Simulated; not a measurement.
# The gap of LiBH4 (P6_3mc): a ladder of methods and an error budget, part 2 of 2

Wanted: the gap of LiBH4 (P6_3mc) by functionals, hybrids and G0W0, carried to the basis limit, with what remains uncertain.

Density functionals, hybrids, G0W0, plane waves, PAW. Known limits of the many-body steps: not at the basis limit; coarse k mesh.

So far. Step 10 (G0W0, 6×6×2 mesh, 473 empty bands, screening to 150 eV): Against the run with 6×6×2 mesh, 167 empty bands, screening to 75 eV, the gap moves by +0.24 eV.

In doubt: masses and optical values from hybrid runs of this build are listed as unsure (step 11), which bears on the screening that GW takes from such a start.

**11. G0W0@HSE06, 6×6×2 mesh, 473 empty bands, screening to 150 eV**

One-shot GW remembers its start. Another functional's orbitals and levels show by how much.

This step: G0W0 on HSE06, plane waves, PAW.

File input.yaml:

```yaml
crystal:
  lattice:
    - [4.2027826574, 0.0, 0.0]
    - [-2.1013913287, 3.6397165479, 0.0]
    - [0.0, 0.0, 7.42011763]
  atoms:
    - { symbol: Li, position: [0.33333333, 0.66666667, 0.11395377] }
    - { symbol: Li, position: [0.66666667, 0.33333333, 0.61395377] }
    - { symbol: B, position: [0.33333333, 0.66666667, 0.53559728] }
    - { symbol: B, position: [0.66666667, 0.33333333, 0.03559728] }
    - { symbol: H, position: [0.33333333, 0.66666667, 0.3712784] }
    - { symbol: H, position: [0.66666667, 0.33333333, 0.8712784] }
    - { symbol: H, position: [0.17516141, 0.35032282, 0.59138218] }
    - { symbol: H, position: [0.64967718, 0.82483859, 0.59138218] }
    - { symbol: H, position: [0.17516141, 0.82483859, 0.59138218] }
    - { symbol: H, position: [0.82483859, 0.64967718, 0.09138218] }
    - { symbol: H, position: [0.35032282, 0.17516141, 0.09138218] }
    - { symbol: H, position: [0.82483859, 0.17516141, 0.09138218] }
kpoints:
  mp_grid: { grid: [6, 6, 2] }
hamiltonian:
  xc: hse06
scf:
  occupations: { method: fixed }
gw:
  n_empty_bands: 473
  ecut_chi: 150.0
  qp_bands: [v4, c4]
  qp_kpoints: band_edges
  screening: { model: contour_deformation }
```

Launch:

```bash
dft run input.yaml --threads 3 --pin off --max-ram 64512MiB --backend cuda --events-out ev --progress --plain --runs-dir out --devices 1 --max-vram 24GiB  # rebuilt from the run's record
```

It took 43 s on 1 × NVIDIA H100 80GB HBM3 (shared by 3 runs) with 3 threads of AMD EPYC 7R13 (Zen 3), shared host; peak memory 2.1 GiB.

This step gave:

```yaml
bands_summed: 483
rpa_eps_infinity_on_this_mesh_eigenvalues: 1.974, 2.075, 2.075
plane_waves_in_the_screening_matrix: 489
g0w0_gap_on_the_mesh: 10.32 eV
k_of_the_valence_top: 0, 0, 0
k_of_the_conduction_bottom: 0, -0.5, 0
starting_gap_on_the_mesh: 8.079 eV
least_direct_g0w0_gap_on_the_computed_points: 10.58 eV
```

Against the run with 6×6×2 mesh, 473 empty bands, screening to 150 eV on PBE, the gap moves by +0.58 eV, while the start moved by +1.25 eV.

**12. G0W0@PBE, 6×6×2 mesh, 473 empty bands, screening to 150 eV, plasmon pole**

A plasmon pole stands in for the full frequency dependence of the screening; this run shows what that costs in accuracy.

This step: G0W0 on PBE, plane waves, PAW.

Changes to input.yaml since step 11:

```diff
@@ -21,3 +21,3 @@
 hamiltonian:
-  xc: hse06
+  xc: pbe
 scf:
@@ -29,2 +29,2 @@
   qp_kpoints: band_edges
-  screening: { model: contour_deformation }
+  screening: { model: godby_needs }
```

Elapsed: 39 s, on 1 × NVIDIA H100 80GB HBM3 (shared by 3 runs) with 3 threads; peak memory 3.9 GiB; 78 s of CPU time.

This step gave:

```
bands summed                                 : 483
plasmon-pole fit frequency                   : 15.59 eV
RPA ε∞ on this mesh (eigenvalues)            : 2.135, 2.267, 2.267
plane waves in the screening matrix          : 489
G0W0 gap on the mesh                         : 9.689 eV
k of the valence top                         : 0, 0, 0
k of the conduction bottom                   : 0, -0.5, 0
starting gap on the mesh                     : 6.831 eV
least direct G0W0 gap on the computed points : 9.929 eV
```

Against the run with 6×6×2 mesh, 473 empty bands, screening to 150 eV, the gap moves by −0.05 eV.

**13. G0W0@LDA, 6×6×2 mesh, 473 empty bands, screening to 150 eV**

This step: G0W0 on LDA, plane waves, PAW.

Changes to input.yaml since step 12:

```diff
@@ -21,3 +21,3 @@
 hamiltonian:
-  xc: pbe
+  xc: lda
 scf:
@@ -29,2 +29,2 @@
   qp_kpoints: band_edges
-  screening: { model: godby_needs }
+  screening: { model: contour_deformation }
```

Run time: 14 s. Hardware: 1 × NVIDIA H100 80GB HBM3 (shared by 3 runs) with 3 threads; peak memory 1.8 GiB.

Numbers from this step:

```yaml
bands_summed: 483
rpa_eps_infinity_on_this_mesh_eigenvalues: 2.251, 2.393, 2.393
plane_waves_in_the_screening_matrix: 489
g0w0_gap_on_the_mesh: 9.481 eV
k_of_the_valence_top: 0, 0, 0
k_of_the_conduction_bottom: 0, -0.5, 0
starting_gap_on_the_mesh: 6.400 eV
least_direct_g0w0_gap_on_the_computed_points: 9.708 eV
```

Against the run with 6×6×2 mesh, 473 empty bands, screening to 150 eV on HSE06, the gap moves by −0.84 eV, while the start moved by −1.68 eV.

**14. The ladder**

Times are wall times on 1 × NVIDIA H100 80GB HBM3 (shared by 3 runs) with 3 threads of AMD EPYC 7R13 (Zen 3), shared host, good to a factor of about two. G0W0 rows are gaps on the mesh, lowered by the amount that the mesh misses the start's edges, a rough step that assumes the same correction there.

| level | gap (eV) | least direct gap (eV) | time |
| --- | --- | --- | --- |
| PBE | 6.80 | 6.93 | 10 s |
| LDA | 6.36 | 6.54 | 4.7 s |
| r2SCAN | 7.23 | 7.45 | 5.3 s |
| HSE06 | 8.05 | 8.26 | 25 s |
| PBE0 | 8.80 | 9.01 | 18 s |
| DDH-PBE0 | 10.17 | 10.42 | 30 s |
| G0W0@PBE (167 empty bands) | 9.47 | - | 7.7 s |
| G0W0@PBE (473 empty bands) | 9.71 | - | 22 s |
| G0W0@HSE06 (473 empty bands) | 10.29 | - | 43 s |
| G0W0@PBE (473 empty bands, plasmon pole) | 9.66 | - | 39 s |
| G0W0@LDA (473 empty bands) | 9.44 | - | 14 s |

**15. Adding up the best estimate**

| term | eV | running total (eV) |
| --- | --- | --- |
| G0W0 on the mesh, top rung | 9.740 | 9.740 |
| to the limit, by a line in one over the bands through the two top rungs | +0.138 | 9.878 |
| band edges off the mesh | −0.033 | 9.845 |

Changes that are not added in, each against a run with equal bands and cutoff:

| change | eV |
| --- | --- |
| start HSE06 | +0.58 |
| plasmon pole in place of full frequency | −0.05 |
| start LDA | −0.26 |

**16. Results**

| Quantity | Value |
| --- | --- |
| PBE gap | 6.80 eV, indirect |
| HSE06 | 8.05 eV |
| PBE0 | 8.80 eV |
| DDH-PBE0 | 10.17 eV |
| G0W0, top rung on the mesh | 9.74 eV |
| best estimate, G0W0@PBE | 9.84 eV |
| GW settings of the top rung | 6×6×2 mesh, 473 empty bands, screening to 150 eV |
| known limits | one-shot GW, static lattice; one k mesh, untested; coarse k mesh |

**Reading.** The best estimate for G0W0@PBE is 9.84 eV, indirect by PBE, against 6.80 eV at the start. The limit rests on the two highest rungs, unchecked by another pair. The term for edges off the mesh assumes that the correction there equals that on the mesh, which is rough. Of the changes left open the largest, +0.58 eV, comes from starting at HSE06. Among the functionals DDH-PBE0 comes nearest: +0.32 eV from the estimate. The RPA ε∞ on the GW mesh averages 2.2 against 2.4 from perturbation theory, which takes a denser mesh of its own and holds the xc response as well. All runs took 3.8 min, 55 % of it in G0W0. The 6×6×2 mesh is coarse for this cell (its supercell is 15 Å along the shortest edge). The RPA ε∞ on it, from the PBE start, is 2.13 and 2.27; such meshes misread the long-range screening, most where the gap is narrow.

[Paths, hosts, dates, memory and timing lines, banners, echoed tables and standing remarks are left out of the program output.]

[Logs are printed without paths, hosts, clocks, repeated set-up lines and the standing remarks that a program may print on its own settings, such as how far it seeks lower states.]

[Runs of the session that timed out or met a known fault of the program may be left out.]

[Cells called generated may have been cut or substituted from an entry of the Crystallography Open Database or the Materials Project.]

[Hosts, paths, dates, database ids (printed as entryN), source tags and the programs' standing remarks are cut or masked in the printed files.]
